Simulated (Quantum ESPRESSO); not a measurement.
## MgS (Niningerite) under biaxial strain, [111] free

How do the gap, the valleys and the masses of MgS (Niningerite) change in a film strained to its substrate, grown along [111]? The cell was relaxed beforehand at this level; its volume lies 4.3 % under that of the starting entry.

Calculated with Quantum ESPRESSO 7.5; DFT LDA, scalar-relativistic, plane waves, GBRV ultrasoft pseudopotentials.

## (1) The starting structure

The structure is cubic, space group Fm-3m (No. 225). The conventional cell has a = 5.128 Å, b = 5.128 Å, c = 5.128 Å, α = 90.00°, β = 90.00°, γ = 90.00°. Mg has 6 S at 2.56 Å nearest. S has 6 Mg at 2.56 Å nearest. Farther neighbours and most contacts between anions are not listed.

## (2) Ground state

The ground state of the cell from which the strained cells are made.

Contents of scf.in:

```
 &control
    calculation='scf',
    prefix='x',
    outdir='./tmp',
    pseudo_dir='./pseudo',
    tprnfor=.true.,
    tstress=.true.,
 /
 &system
    ibrav=0,
    nat=2,
    ntyp=2,
    ecutwfc=45.0,
    ecutrho=270.0,
    occupations='fixed',
    nbnd=10,
 /
 &electrons
    conv_thr=1.0d-12,
    mixing_beta=0.7,
    electron_maxstep=100,
 /
ATOMIC_SPECIES
 Mg     24.3050  Mg.upf
 S      32.0600  S.upf
CELL_PARAMETERS angstrom
     0.000000000    2.564087298    2.564087298
     2.564087298    0.000000000    2.564087298
     2.564087298    2.564087298    0.000000000
ATOMIC_POSITIONS crystal
 Mg     0.000000000   0.000000000   0.000000000
 S      0.500000000   0.500000000   0.500000000
K_POINTS automatic
 6 6 6 0 0 0
```

On the command line:

```console
$ OMP_NUM_THREADS=1 mpirun -n 4 pw.x -nk 4 -in scf.in > scf.out
```

Log:

```text
Program PWSCF v.7.5

     This program is part of the open-source Quantum ESPRESSO suite
     for quantum simulation of materials; please cite
         "P. Giannozzi et al., J. Phys.:Condens. Matter 21 395502 (2009);
         "P. Giannozzi et al., J. Phys.:Condens. Matter 29 465901 (2017);
         "P. Giannozzi et al., J. Chem. Phys. 152 154105 (2020);
     in publications or presentations arising from this work. More details at

     Message from routine setup:
[...]
Total force =     0.000000     Total SCF correction =     0.000000

     Computing stress (Cartesian axis) and pressure

          total   stress  (Ry/bohr**3)                   (kbar)     P=        0.07
   0.00000050   0.00000000   0.00000000            0.07        0.00        0.00
   0.00000000   0.00000050  -0.00000000            0.00        0.07       -0.00
  -0.00000000  -0.00000000   0.00000050           -0.00       -0.00        0.07

     Writing all to output data dir ./tmp/x.save/ :
     XML data file, charge density, pseudopotentials, collected wavefunctions

   JOB DONE.
[key lines of the parts left out:]
!    total energy              =    -149.37587163 Ry
convergence has been achieved in  12 iterations
```

The job ended after 3.1 s (4 MPI ranks of Arm Neoverse V1, shared host; peak memory 0.08 GiB).

A gap read on the k-mesh alone can miss the band edges.

Numbers from this step:

```yaml
free_energy: -2032.3623 eV
energy_per_atom: -1016.1811 eV
volume_per_atom: 16.86 Å³
pressure: 0.007000 GPa
gap_on_the_ground_state_mesh: 2.648 eV
```

At this level the gap is 2.65 eV on the k-mesh of the self-consistent run, which can miss the band edges.

## (3) Cell, strain +0 %

The unstrained member of the series.

Changes to scf.in since step 2:

```diff
@@ -14,7 +14,8 @@
     ecutrho=270.0,
-    occupations='fixed',
-    nbnd=10,
+    occupations='smearing',
+    smearing='gaussian',
+    degauss=0.001,
  /
  &electrons
-    conv_thr=1.0d-12,
+    conv_thr=1.0d-10,
     mixing_beta=0.7,
```

Log:

```text
[banner, memory and clock lines left out]
Program PWSCF v.7.5

     Message from routine setup:
     using ibrav=0 with symmetry is DISCOURAGED, use correct ibrav instead

     G-vector sticks info

     bravais-lattice index     =            0
     lattice parameter (alat)  =       6.8525  a.u.
     unit-cell volume          =     227.5228 (a.u.)^3
     number of atoms/cell      =            2
     number of atomic types    =            2
[...]
Total force =     0.000000     Total SCF correction =     0.000000

     Computing stress (Cartesian axis) and pressure

          total   stress  (Ry/bohr**3)                   (kbar)     P=        0.10
   0.00000065  -0.00000000  -0.00000000            0.10       -0.00       -0.00
  -0.00000000   0.00000065  -0.00000000           -0.00        0.10       -0.00
  -0.00000000  -0.00000000   0.00000065           -0.00       -0.00        0.10

     XML data file, charge density, pseudopotentials, collected wavefunctions
[key lines of the parts left out:]
!    total energy              =    -149.37587163 Ry
the Fermi energy is     7.9091 ev
convergence has been achieved in   8 iterations
```

The job ended after 2.7 s (4 MPI ranks; peak memory 0.08 GiB; 11 s of CPU time).

The pressure is 0.01 GPa.

The run ends at a pressure of 0.01 GPa.

## (4) Band edges, strain +0 %

Central differences along 13 directions give the curvature at each extremum. Two step lengths are used, which the caption names.

Contents of bands.in:

```
 &control
  verbosity = 'high'
    calculation='bands',
    prefix='x',
    outdir='./tmp',
    pseudo_dir='./pseudo',
 /
 &system
  nbnd = 16
    ibrav=0,
    nat=2,
    ntyp=2,
    ecutwfc=45.0,
    ecutrho=270.0,
    occupations='smearing',
    smearing='gaussian',
    degauss=0.001,
 /
 &electrons
  diago_full_acc = .true.
  diago_thr_init = 1.0d-9
    conv_thr=1.0d-10,
    mixing_beta=0.7,
    electron_maxstep=100,
 /
ATOMIC_SPECIES
 Mg     24.3050  Mg.upf
 S      32.0600  S.upf
CELL_PARAMETERS angstrom
     0.000000000    2.564087298    2.564087298
     2.564087298    0.000000000    2.564087298
     2.564087298    2.564087298    0.000000000
ATOMIC_POSITIONS crystal
 Mg     0.000000000   0.000000000   0.000000000
 S      0.500000000   0.500000000   0.500000000
K_POINTS crystal
 106
   0.000000000 -0.500000000 -0.500000000 1
   0.000000000 -0.483676513 -0.483676513 1
   0.016323487 -0.500000000 -0.483676513 1
   0.016323487 -0.483676513 -0.500000000 1
   0.011542448 -0.488457552 -0.476915104 1
  -0.011542448 -0.488457552 -0.500000000 1
   0.011542448 -0.476915104 -0.488457552 1
  -0.011542448 -0.500000000 -0.488457552 1
      [... 98 more points cut here ...]
```

On the command line:

```console
$ OMP_NUM_THREADS=1 mpirun -n 4 pw.x -nk 4 -in bands.in > bands.out
```

Log:

```text
[banner, memory and clock lines left out]
Program PWSCF v.7.5

     Atomic positions and unit cell read from directory:
     ./tmp/x.save/

     Message from routine setup:
     using ibrav=0 with symmetry is DISCOURAGED, use correct ibrav instead

     G-vector sticks info

     bravais-lattice index     =            0
     lattice parameter (alat)  =       6.8525  a.u.
     unit-cell volume          =     227.5228 (a.u.)^3
     number of atoms/cell      =            2
     number of atomic types    =            2
     number of electrons       =        16.00
[...]
k =-0.6840-0.0000 0.0000 (  1162 PWs)   bands (ev):

   -67.3759 -34.8161 -34.8118 -34.8118  -4.5113   2.0801   4.7457   4.7457
[...]
k =-0.7071 0.0231-0.0000 (  1162 PWs)   bands (ev):

[...]
k =-0.7071-0.0000 0.0231 (  1162 PWs)   bands (ev):

[...]
[... levels at further points cut ...]
          k = 0.0100-0.0100-0.0100 (  1175 PWs)   bands (ev):

   -67.3765 -34.8087 -34.8086 -34.8086  -6.3594   6.5273   6.5441   6.5441
    10.3887  14.3043  14.3162  14.3162  16.7446  16.7446  19.0266  19.8608

     XML data file, pseudopotentials, collected wavefunctions
```

Wall time 8.9 s (4 MPI ranks); peak memory 0.08 GiB; 35 s of CPU time.

Principal masses from central differences at 0.008 and 0.03 1/Å; none where several bands meet, where no mass tensor could be fitted or where the gap at the point is too small for a parabola; 0.04 and 0.08 1/Å away from Γ, extrapolated to zero step, since the plane-wave count jumps with k. Band extrema:

```csv
band,point,k1,k2,k3,valleys in the zone,degeneracy,E - E_VBM (eV),direct gap there (eV),m1 (m_e),m2 (m_e),m3 (m_e),DOS mass of one valley (m_e),conductivity mass (m_e),non-parabolicity (1/eV)
conduction,X,0,0.5,0.5,3,1,2.648,4.451,0.284,0.284,0.529,0.35,0.336,-
valence,Γ,0,0,0,1,3,0,3.828,-,-,-,-,-,-
```

The gap is 2.648 eV. Spin–orbit coupling, left out, would remix the top valence bands.

## (5) Cell, strain -0.5 %

The strain in the plane is imposed. The free axis is adjusted in a few runs until its stress vanishes, with the ions relaxed where symmetry leaves them free; the last run is shown.

The cell differs from the one that the last finished run ended in (α 60.0 → 59.6°, β 60.0 → 59.6°, γ 60.0 → 59.6°; other edges change by under 0.2 %).

Changes to scf.in since step 3:

```diff
@@ -27,5 +27,5 @@
 CELL_PARAMETERS angstrom
-     0.000000000    2.564087298    2.564087298
-     2.564087298    0.000000000    2.564087298
-     2.564087298    2.564087298    0.000000000
+     0.013675132    2.564941994    2.564941994
+     2.564941994    0.013675132    2.564941994
+     2.564941994    2.564941994    0.013675132
 ATOMIC_POSITIONS crystal
```

On the command line:

```console
$ OMP_NUM_THREADS=1 mpirun -n 4 pw.x -nk 4 -in scf.in > scf.out
```

Log:

```text
[banner, memory and clock lines left out]
Program PWSCF v.7.5

     Message from routine setup:
     using ibrav=0 with symmetry is DISCOURAGED, use correct ibrav instead

     G-vector sticks info

     bravais-lattice index     =            0
     lattice parameter (alat)  =       6.8548  a.u.
     unit-cell volume          =     225.9291 (a.u.)^3
     number of atoms/cell      =            2
     number of atomic types    =            2
[...]
Total force =     0.000000     Total SCF correction =     0.000000

     Computing stress (Cartesian axis) and pressure

          total   stress  (Ry/bohr**3)                   (kbar)     P=        6.04
   0.00004105  -0.00002106  -0.00002106            6.04       -3.10       -3.10
  -0.00002106   0.00004105  -0.00002106           -3.10        6.04       -3.10
  -0.00002106  -0.00002106   0.00004105           -3.10       -3.10        6.04

     XML data file, charge density, pseudopotentials, collected wavefunctions
[key lines of the parts left out:]
!    total energy              =    -149.37579371 Ry
the Fermi energy is     8.0575 ev
convergence has been achieved in   9 iterations
```

Elapsed: 3.9 s, on 4 MPI ranks; peak memory 0.21 GiB; 15 s of CPU time.

With a free strain of +0.30 %, built into this cell, the stress on the free axis is gone.

## (6) Band edges, strain -0.5 %

Contents of bands.in:

```
 &control
  verbosity = 'high'
    calculation='bands',
    prefix='x',
    outdir='./tmp',
    pseudo_dir='./pseudo',
 /
 &system
  nbnd = 16
    ibrav=0,
    nat=2,
    ntyp=2,
    ecutwfc=45.0,
    ecutrho=270.0,
    occupations='smearing',
    smearing='gaussian',
    degauss=0.001,
 /
 &electrons
  diago_full_acc = .true.
  diago_thr_init = 1.0d-9
    conv_thr=1.0d-10,
    mixing_beta=0.7,
    electron_maxstep=100,
 /
ATOMIC_SPECIES
 Mg     24.3050  Mg.upf
 S      32.0600  S.upf
CELL_PARAMETERS angstrom
     0.013675132    2.564941994    2.564941994
     2.564941994    0.013675132    2.564941994
     2.564941994    2.564941994    0.013675132
ATOMIC_POSITIONS crystal
 Mg     0.000000000   0.000000000   0.000000000
 S      0.500000000   0.500000000   0.500000000
K_POINTS crystal
 159
   0.000000000  0.500000000  0.500000000 1
   0.000087059  0.516328928  0.516328928 1
   0.016328928  0.500087059  0.516328928 1
   0.016328928  0.516328928  0.500087059 1
   0.011607855  0.511607855  0.523092591 1
  -0.011484736  0.511484736  0.500000000 1
   0.011607855  0.523092591  0.511607855 1
  -0.011484736  0.500000000  0.511484736 1
      [... 151 more points cut here ...]
```

On the command line:

```console
$ OMP_NUM_THREADS=1 mpirun -n 4 pw.x -nk 4 -in bands.in > bands.out
```

Log:

```text
[banner, memory and clock lines left out]
Program PWSCF v.7.5

     Atomic positions and unit cell read from directory:
     ./tmp/x.save/

     Message from routine setup:
     using ibrav=0 with symmetry is DISCOURAGED, use correct ibrav instead

     G-vector sticks info

     bravais-lattice index     =            0
     lattice parameter (alat)  =       6.8548  a.u.
     unit-cell volume          =     225.9291 (a.u.)^3
     number of atoms/cell      =            2
     number of atomic types    =            2
     number of electrons       =        16.00
[...]
k = 0.7321-0.0019-0.0019 (  1160 PWs)   bands (ev):

   -67.2793 -34.7204 -34.7162 -34.7151  -4.4444   2.1264   4.7782   4.8496
[...]
k = 0.7090 0.0212-0.0019 (  1156 PWs)   bands (ev):

[...]
k = 0.7090-0.0019 0.0212 (  1156 PWs)   bands (ev):

[...]
[... levels at further points cut ...]
          k = 0.0720 0.0187-0.0274 (  1173 PWs)   bands (ev):

   -67.2799 -34.7133 -34.7130 -34.7117  -6.2747   6.3294   6.5336   6.6059
    10.8068  14.1858  14.4785  14.5648  16.3981  16.8220  19.4769  20.0576

     XML data file, pseudopotentials, collected wavefunctions
```

Elapsed: 12 s, on 4 MPI ranks; peak memory 0.21 GiB; 50 s of CPU time.

Principal masses from central differences at 0.008 and 0.03 1/Å; none where several bands meet, where no mass tensor could be fitted or where the gap at the point is too small for a parabola; 0.04 and 0.08 1/Å away from Γ, extrapolated to zero step, since the plane-wave count jumps with k; further search points (duplicates, points on the flank of a listed extremum, points without a mass tensor) are left out. Band extrema:

```csv
band,point,k1,k2,k3,valleys in the zone,degeneracy,E - E_VBM (eV),direct gap there (eV),m1 (m_e),m2 (m_e),m3 (m_e),DOS mass of one valley (m_e),conductivity mass (m_e),non-parabolicity (1/eV)
conduction,X,0,0.5,0.5,3,1,2.635,4.445,0.272,0.298,0.53,0.35,0.337,-
valence,Γ,0,0,0,1,2,0,3.858,-,-,-,-,-,-
```

The gap is 2.635 eV, -13 meV against the first member of the series.

## (7) Cell, strain +0.5 %

The cell differs from the one that the last finished run ended in (α 59.6 → 60.3°, β 59.6 → 60.3°, γ 59.6 → 60.3°; other edges change by under 0.2 %).

Changes to scf.in since step 5:

```diff
@@ -27,5 +27,5 @@
 CELL_PARAMETERS angstrom
-     0.013675132    2.564941994    2.564941994
-     2.564941994    0.013675132    2.564941994
-     2.564941994    2.564941994    0.013675132
+    -0.013287670    2.563620064    2.563620064
+     2.563620064   -0.013287670    2.563620064
+     2.563620064    2.563620064   -0.013287670
 ATOMIC_POSITIONS crystal
```

On the command line:

```console
$ OMP_NUM_THREADS=1 mpirun -n 4 pw.x -nk 4 -in scf.in > scf.out
```

Log:

```text
[banner, memory and clock lines left out]
Program PWSCF v.7.5

     Message from routine setup:
     using ibrav=0 with symmetry is DISCOURAGED, use correct ibrav instead

     G-vector sticks info

     bravais-lattice index     =            0
     lattice parameter (alat)  =       6.8513  a.u.
     unit-cell volume          =     229.1664 (a.u.)^3
     number of atoms/cell      =            2
     number of atomic types    =            2
[...]
Total force =     0.000000     Total SCF correction =     0.000000

     Computing stress (Cartesian axis) and pressure

          total   stress  (Ry/bohr**3)                   (kbar)     P=       -5.84
  -0.00003969   0.00001976   0.00001976           -5.84        2.91        2.91
   0.00001976  -0.00003969   0.00001976            2.91       -5.84        2.91
   0.00001976   0.00001976  -0.00003969            2.91        2.91       -5.84

     XML data file, charge density, pseudopotentials, collected wavefunctions
[key lines of the parts left out:]
!    total energy              =    -149.37581314 Ry
the Fermi energy is     7.7568 ev
convergence has been achieved in   9 iterations
```

Elapsed: 4 s, on 4 MPI ranks; peak memory 0.21 GiB.

With a free strain of -0.28 %, built into this cell, the stress on the free axis is gone.

## (8) Band edges, strain +0.5 %

Contents of bands.in:

```
 &control
  verbosity = 'high'
    calculation='bands',
    prefix='x',
    outdir='./tmp',
    pseudo_dir='./pseudo',
 /
 &system
  nbnd = 16
    ibrav=0,
    nat=2,
    ntyp=2,
    ecutwfc=45.0,
    ecutrho=270.0,
    occupations='smearing',
    smearing='gaussian',
    degauss=0.001,
 /
 &electrons
  diago_full_acc = .true.
  diago_thr_init = 1.0d-9
    conv_thr=1.0d-10,
    mixing_beta=0.7,
    electron_maxstep=100,
 /
ATOMIC_SPECIES
 Mg     24.3050  Mg.upf
 S      32.0600  S.upf
CELL_PARAMETERS angstrom
    -0.013287670    2.563620064    2.563620064
     2.563620064   -0.013287670    2.563620064
     2.563620064    2.563620064   -0.013287670
ATOMIC_POSITIONS crystal
 Mg     0.000000000   0.000000000   0.000000000
 S      0.500000000   0.500000000   0.500000000
K_POINTS crystal
 106
   0.000000000  0.500000000  0.500000000 1
  -0.000084592  0.516320512  0.516320512 1
   0.016320512  0.499915408  0.516320512 1
   0.016320512  0.516320512  0.499915408 1
   0.011480529  0.511480529  0.523080690 1
  -0.011600160  0.511600160  0.500000000 1
   0.011480529  0.523080690  0.511480529 1
  -0.011600160  0.500000000  0.511600160 1
      [... 98 more points cut here ...]
```

On the command line:

```console
$ OMP_NUM_THREADS=1 mpirun -n 4 pw.x -nk 4 -in bands.in > bands.out
```

Log:

```text
[banner, memory and clock lines left out]
Program PWSCF v.7.5

     Atomic positions and unit cell read from directory:
     ./tmp/x.save/

     Message from routine setup:
     using ibrav=0 with symmetry is DISCOURAGED, use correct ibrav instead

     G-vector sticks info

     bravais-lattice index     =            0
     lattice parameter (alat)  =       6.8513  a.u.
     unit-cell volume          =     229.1664 (a.u.)^3
     number of atoms/cell      =            2
     number of atomic types    =            2
     number of electrons       =        16.00
[...]
k = 0.7284 0.0018 0.0018 (  1162 PWs)   bands (ev):

   -67.4747 -34.9145 -34.9103 -34.9096  -4.5788   2.0334   4.6428   4.7113
[...]
k = 0.7053 0.0249 0.0018 (  1162 PWs)   bands (ev):

[...]
k = 0.7053 0.0018 0.0249 (  1162 PWs)   bands (ev):

[...]
[... levels at further points cut ...]
          k = 0.0100-0.0100-0.0100 (  1203 PWs)   bands (ev):

   -67.4753 -34.9080 -34.9067 -34.9067  -6.4016   6.4189   6.4343   6.5055
    10.2426  14.1819  14.1923  14.3257  16.6528  16.6533  18.9216  19.7041

     XML data file, pseudopotentials, collected wavefunctions
```

Elapsed: 9.8 s, on 4 MPI ranks; peak memory 0.21 GiB; 39 s of CPU time.

Principal masses from central differences at 0.008 and 0.03 1/Å; none where several bands meet, where no mass tensor could be fitted or where the gap at the point is too small for a parabola; 0.04 and 0.08 1/Å away from Γ, extrapolated to zero step, since the plane-wave count jumps with k. Band extrema:

```csv
band,point,k1,k2,k3,valleys in the zone,degeneracy,E - E_VBM (eV),direct gap there (eV),m1 (m_e),m2 (m_e),m3 (m_e),DOS mass of one valley (m_e),conductivity mass (m_e),non-parabolicity (1/eV)
conduction,X,0,0.5,0.5,3,1,2.583,4.384,0.273,0.297,0.528,0.35,0.336,-
valence,Γ,0,0,0,1,1,0,3.718,0.186,2.3,2.3,0.995,0.48,-
```

The gap is 2.583 eV, -64 meV against the first member of the series.

## (9) Cell, strain -1 %

The cell differs from the one that the last finished run ended in (α 60.3 → 59.3°, β 60.3 → 59.3°, γ 60.3 → 59.3°; other edges change by under 0.2 %).

Changes to scf.in since step 7:

```diff
@@ -27,5 +27,5 @@
 CELL_PARAMETERS angstrom
-    -0.013287670    2.563620064    2.563620064
-     2.563620064   -0.013287670    2.563620064
-     2.563620064    2.563620064   -0.013287670
+     0.026996990    2.565443415    2.565443415
+     2.565443415    0.026996990    2.565443415
+     2.565443415    2.565443415    0.026996990
 ATOMIC_POSITIONS crystal
```

On the command line:

```console
$ OMP_NUM_THREADS=1 mpirun -n 4 pw.x -nk 4 -in scf.in > scf.out
```

Log:

```text
[banner, memory and clock lines left out]
Program PWSCF v.7.5

     Message from routine setup:
     using ibrav=0 with symmetry is DISCOURAGED, use correct ibrav instead

     G-vector sticks info

     bravais-lattice index     =            0
     lattice parameter (alat)  =       6.8563  a.u.
     unit-cell volume          =     224.2870 (a.u.)^3
     number of atoms/cell      =            2
     number of atomic types    =            2
[...]
Total force =     0.000000     Total SCF correction =     0.000000

     Computing stress (Cartesian axis) and pressure

          total   stress  (Ry/bohr**3)                   (kbar)     P=       12.41
   0.00008434  -0.00004233  -0.00004233           12.41       -6.23       -6.23
  -0.00004233   0.00008434  -0.00004233           -6.23       12.41       -6.23
  -0.00004233  -0.00004233   0.00008434           -6.23       -6.23       12.41

     XML data file, charge density, pseudopotentials, collected wavefunctions
[key lines of the parts left out:]
!    total energy              =    -149.37557275 Ry
the Fermi energy is     8.7174 ev
convergence has been achieved in   9 iterations
```

Elapsed: 3.9 s, on 4 MPI ranks; peak memory 0.21 GiB; 15 s of CPU time.

With a free strain of +0.58 %, built into this cell, the stress on the free axis is gone.

[end of part 1 of 3]

[Launcher and loader lines and one remark on files are left out of these logs.]

[Logs are printed without paths, hosts, clocks, repeated set-up lines and the standing remarks that a program may print on its own settings, such as how far it seeks lower states.]

[Hosts, paths, dates, database ids (printed as entryN), source tags and the programs' standing remarks are cut or masked in the printed files.]
